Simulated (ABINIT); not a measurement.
# Beyond one shot: Diamond (Fd-3m, 2 atoms a cell), part 3 of 3

Wanted: G0W0 and self-consistent gaps of Diamond (Fd-3m, 2 atoms a cell), with the cost of the cycles.

ABINIT 10.8.3; LDA and many-body steps on it, plane waves. Known limits of the many-body steps: not at the basis limit; coarse k mesh.

So far. Step 10 (evGW, cycle 1): Against G0W0 in ABINIT (6×6×6 mesh, 58 bands, screening to 244.9 eV, Godby-Needs plasmon pole), the gap moves by +0.411 eV. Step 13 (evGW, cycle 2): Against the cycle before, the gap moves by +0.020 eV.

**14. Screening, 6×6×6 mesh, 58 bands, screening to 244.9 eV**

This step: RPA screening on LDA, plane waves, norm-conserving pseudopotentials.

run.abi

```
acell 3*1.0 Angstrom
rprim 
  -0.000000000000 1.783370000000 1.783370000000
  1.783370000000 -0.000000000000 1.783370000000
  1.783370000000 1.783370000000 0.000000000000
ntypat 1
znucl 6
natom 2
typat 1 1
xred 
  0.000000000000 0.000000000000 -0.000000000000
  0.250000000000 0.250000000000 0.250000000000
pp_dirpath "pseudos"
pseudos "C.upf"
ecut 37
ngkpt 6 6 6
nshiftk 1
shiftk 0 0 0
kptopt 1
chksymbreak 0
istwfk *1
occopt 1
irdwfk 1
optdriver 3
nband 58
ecuteps 9
inclvkb 2
awtr 1
symchi 1
gwcalctyp 10
mbpt_sciss 2.546 eV
nqptdm 1
qptdm 
  0 0 0
indata_prefix "in"
outdata_prefix "out"
tmpdata_prefix "tmp"
```

Started as:

```console
$ OMP_NUM_THREADS=1 mpirun -n 4 abinit run.abi > log
```

Output:

```text
.Version 10.8.3 of ABINIT. v10.8.2 released Aug 2026.

 Symmetries : space group Fd -3 m (#227); Bravais cF (face-center cubic)
[... echo of the input left out ...]
== DATASET  1 ==================================================================
-   mpi_nproc: 4, omp_nthreads: 1 (-1 if OMP is not activated)

--- !DatasetInfo
iteration_state: {dtset: 1, }
dimensions: {natom: 2, nkpt: 16, mband: 58, nsppol: 1, nspinor: 1, nspden: 1, mpw: 869, }
cutoff_energies: {ecut:  37.0, pawecutdg:  -1.0, }
[...]
[... chi0 elements left out ...]
 For q-point:  0.000010 0.000020 0.000030
  dielectric constant =   4.9075
  dielectric constant without local fields =   5.2252

  Average fulfillment of the sum rule on Im[epsilon] for q-point    1 :     90.16  [%]
[... wings left out ...]
== END DATASET(S) ==============================================================
================================================================================

 -outvars: echo values of variables after computation  --------
           etotal      0.0000000000E+00
            nband          58
             nkpt          16
          spgroup         227
 [... the other variables as echoed above ...]

 Calculation completed.
```

It took 1.7 s on 4 MPI ranks of Arm Neoverse V1, shared host; peak memory 0.11 GiB.

This step gave:

```
ε∞ with local fields, on this mesh, along the program's q direction : 4.907
the same without local fields                                       : 5.225
plasma frequency                                                    : 31.18 eV
plane waves in the screening matrix                                 : 113
```

This screening uses the functional's bands under a rigid shift, the mean opening of the cycle before.

**15. Screening, 6×6×6 mesh, 58 bands, screening to 244.9 eV**

This step: RPA screening on LDA from quasiparticle energies, plane waves, norm-conserving pseudopotentials.

Edit run.abi of step 14 so:

```diff
@@ -29,7 +29,21 @@
 symchi 1
+irdqps 1
 gwcalctyp 10
-mbpt_sciss 2.546 eV
-nqptdm 1
+nqptdm 15
 qptdm 
-  0 0 0
+  0.1666666667 0.0000000000 0.0000000000
+  0.3333333333 0.0000000000 0.0000000000
+  0.5000000000 0.0000000000 0.0000000000
+  0.1666666667 0.1666666667 0.0000000000
+  0.3333333333 0.1666666667 0.0000000000
+  0.5000000000 0.1666666667 0.0000000000
+  -0.3333333333 0.1666666667 0.0000000000
+  -0.1666666667 0.1666666667 0.0000000000
+  0.3333333333 0.3333333333 0.0000000000
+  0.5000000000 0.3333333333 0.0000000000
+  -0.3333333333 0.3333333333 0.0000000000
+  0.5000000000 0.5000000000 0.0000000000
+  0.5000000000 0.3333333333 0.1666666667
+  -0.3333333333 0.3333333333 0.1666666667
+  -0.3333333333 0.5000000000 0.1666666667
 indata_prefix "in"
```

mrgscr.stdin

```
2
merged
q0_SCR
out_SCR
1
```

Started as:

```console
$ OMP_NUM_THREADS=1 mpirun -n 4 abinit run.abi > log; mrgscr < mrgscr.stdin
```

Output:

```text
.Version 10.8.3 of ABINIT. v10.8.2 released Aug 2026.

 Symmetries : space group Fd -3 m (#227); Bravais cF (face-center cubic)
[... echo of the input left out ...]
== DATASET  1 ==================================================================
-   mpi_nproc: 4, omp_nthreads: 1 (-1 if OMP is not activated)

--- !DatasetInfo
iteration_state: {dtset: 1, }
dimensions: {natom: 2, nkpt: 16, mband: 58, nsppol: 1, nspinor: 1, nspden: 1, mpw: 869, }
cutoff_energies: {ecut:  37.0, pawecutdg:  -1.0, }
[...]
q-point number  1        q = ( 0.166667, 0.000000, 0.000000) [r.l.u.]
--------------------------------------------------------------------------------
[... chi0 elements left out ...]
  Average fulfillment of the sum rule on Im[epsilon] for q-point    2 :    109.56  [%]

--------------------------------------------------------------------------------
  q-point number  2        q = ( 0.333333, 0.000000, 0.000000) [r.l.u.]
--------------------------------------------------------------------------------
[... chi0 elements left out ...]
  Average fulfillment of the sum rule on Im[epsilon] for q-point    3 :    101.41  [%]

 [... 13 further q-points ...]
```

Elapsed: 9.9 s, on 4 MPI ranks; peak memory 0.42 GiB; 39 s of CPU time.

Numbers from this step:

| Property | Result |
| --- | --- |
| plasma frequency | 31.18 eV |
| plane waves in the screening matrix | 113 |

This screening reads the quasiparticle levels of the cycle before.

**16. evGW, cycle 3**

This step: evGW on LDA, plane waves, norm-conserving pseudopotentials.

Edit run.abi of step 15 so:

```diff
@@ -23,12 +23,10 @@
 irdwfk 1
-optdriver 3
+optdriver 4
 nband 58
-ecuteps 9
-inclvkb 2
-awtr 1
-symchi 1
-irdqps 1
 gwcalctyp 10
-nqptdm 15
-qptdm 
+ecutsigx 37
+symsigma 1
+nkptgw 16
+kptgw 
+  0.0000000000 0.0000000000 0.0000000000
   0.1666666667 0.0000000000 0.0000000000
@@ -48,2 +46,23 @@
   -0.3333333333 0.5000000000 0.1666666667
+bdgw 
+  1 8
+  1 8
+  1 8
+  1 8
+  1 8
+  1 8
+  1 8
+  1 8
+  1 8
+  1 8
+  1 8
+  1 8
+  1 8
+  1 8
+  1 8
+  1 8
+ecuteps 9
+irdscr 1
+ppmodel 1
+irdqps 1
 indata_prefix "in"
```

Started as:

```console
$ OMP_NUM_THREADS=1 mpirun -n 4 abinit run.abi > log
```

Output:

```text
.Version 10.8.3 of ABINIT. v10.8.2 released Aug 2026.

 Symmetries : space group Fd -3 m (#227); Bravais cF (face-center cubic)
[... echo of the input left out ...]
== DATASET  1 ==================================================================
-   mpi_nproc: 4, omp_nthreads: 1 (-1 if OMP is not activated)

--- !DatasetInfo
iteration_state: {dtset: 1, }
dimensions: {natom: 2, nkpt: 16, mband: 58, nsppol: 1, nspinor: 1, nspden: 1, mpw: 869, }
cutoff_energies: {ecut:  37.0, pawecutdg:  -1.0, }
[...]
.  kptgw no:  3; Maximum DeltaE = (   0.023   0.029) for band index:  1
[...]
.  kptgw no: 15; Maximum DeltaE = (  -0.008   0.001) for band index:  2
.  kptgw no: 16; Maximum DeltaE = (  -0.006  -0.000) for band index:  3

== END DATASET(S) ==============================================================
================================================================================

 -outvars: echo values of variables after computation  --------
           etotal      0.0000000000E+00
            nband          58
             nkpt          16
          spgroup         227
 [... the other variables as echoed above ...]

 Calculation completed.
```

It took 1.7 min on 4 MPI ranks; peak memory 0.7 GiB; 6.7 min of CPU time.

Numbers from this step:

```
quasiparticle gap on the mesh                         : 6.085 eV
gap of the density functional on the mesh             : 4.162 eV
k of the valence top                                  : 0, 0, 0
k of the conduction bottom                            : 0.3333, 0.3333, 0
least direct quasiparticle gap on the computed points : 7.864 eV
```

Against the cycle before, the gap moves by +0.002 eV.

**17. The runs together**

Times are wall times on 4 MPI ranks of Arm Neoverse V1, shared host, good to a factor of about two. A run's time includes the screening step that it read.

| run | mesh | bands | screening cutoff (eV) | DFT gap (eV) | gap on the mesh (eV) | direct (eV) | ε∞ used | time |
| --- | --- | --- | --- | --- | --- | --- | --- | --- |
| G0W0 | 6×6×6 | 58 | 244.9 | 4.162 | 5.652 | 7.394 | 5.78 | 17 s |
| evGW0, cycle 1 | 6×6×6 | 58 | 244.9 | 4.162 | 5.947 | 7.767 | 5.78 | 1.9 min |
| evGW0, cycle 2 | 6×6×6 | 58 | 244.9 | 4.162 | 5.812 | 7.572 | 5.78 | 1.9 min |
| evGW0, cycle 3 | 6×6×6 | 58 | 244.9 | 4.162 | 5.822 | 7.590 | 5.78 | 1.9 min |
| evGW, cycle 1 | 6×6×6 | 58 | 244.9 | 4.162 | 6.063 | 7.841 | 5.01 | 1.9 min |
| evGW, cycle 2 | 6×6×6 | 58 | 244.9 | 4.162 | 6.083 | 7.862 | 4.92 | 1.9 min |
| evGW, cycle 3 | 6×6×6 | 58 | 244.9 | 4.162 | 6.085 | 7.864 | 4.91 | 1.9 min |

**18. What came out**

* G0W0: 5.652 eV
* evGW0, cycle 1: 5.947 eV
* evGW0, cycle 2: 5.812 eV
* evGW0, cycle 3: 5.822 eV
* evGW, cycle 1: 6.063 eV
* evGW, cycle 2: 6.083 eV
* evGW, cycle 3: 6.085 eV
* known limits: not at the basis limit; coarse k mesh

Only the bands that the input lists are updated; the others, empty or deep, keep the functional's energies or take a rigid shift. The evGW loop starts from the last levels of evGW0, so its cycles and time come on top of those. evGW0 ends at 5.82 eV, +0.17 eV from G0W0, after 3 cycles that took 5.1 min beside the first screening; the last moved the gap by 0.010 eV. evGW ends at 6.09 eV, +0.43 eV from G0W0, after 3 cycles that took 5.7 min beside the first screening; the last moved the gap by 0.002 eV. The first cycle of evGW0 takes the full correction, without the factor Z, so it overshoots the one-shot value. Against experiment, by evGW, cycle 3: the gap of 6.09 eV lies +0.62 eV from the measured 5.47 eV (kind not stated, quoted 2024); the gap of 6.09 eV lies +0.59 eV from the measured 5.5 eV (kind not stated, quoted 2019). These are gaps on the mesh, at modest bands and cutoff. The calculation has static nuclei and no excitons; a measured gap holds zero-point and thermal motion, which mostly lowers it. Bands and cutoff are finite, so the gap is not at the basis limit. The miss can reach some tenths of an eV and take either sign; the mesh is an error of its own. The 6×6×6 mesh is coarse for this cell, which bears on the long-range parts of exchange and screening. In the updated screening the q = 0 part is built from Kohn-Sham bands under a rigid shift, the other q from the quasiparticle levels.

[Paths, hosts, dates, memory and timing lines, banners, echoed tables and standing remarks are left out of the program output.]

[Logs are printed without paths, hosts, clocks, repeated set-up lines and the standing remarks that a program may print on its own settings, such as how far it seeks lower states.]

[Runs of the session that timed out or met a known fault of the program may be left out.]

[Hosts, paths, dates, database ids (printed as entryN), source tags and the programs' standing remarks are cut or masked in the printed files.]

[G0W0 gaps are taken among the corrected bands and points alone; a level outside them can change the order at an edge.]

[Where the unnamed code stands beside ABINIT at settings called matched, ABINIT's density can come from a denser mesh and the files from another edition; pairs whose starting gaps differed by over 0.03 eV were left out, so agreement reads better than it is.]
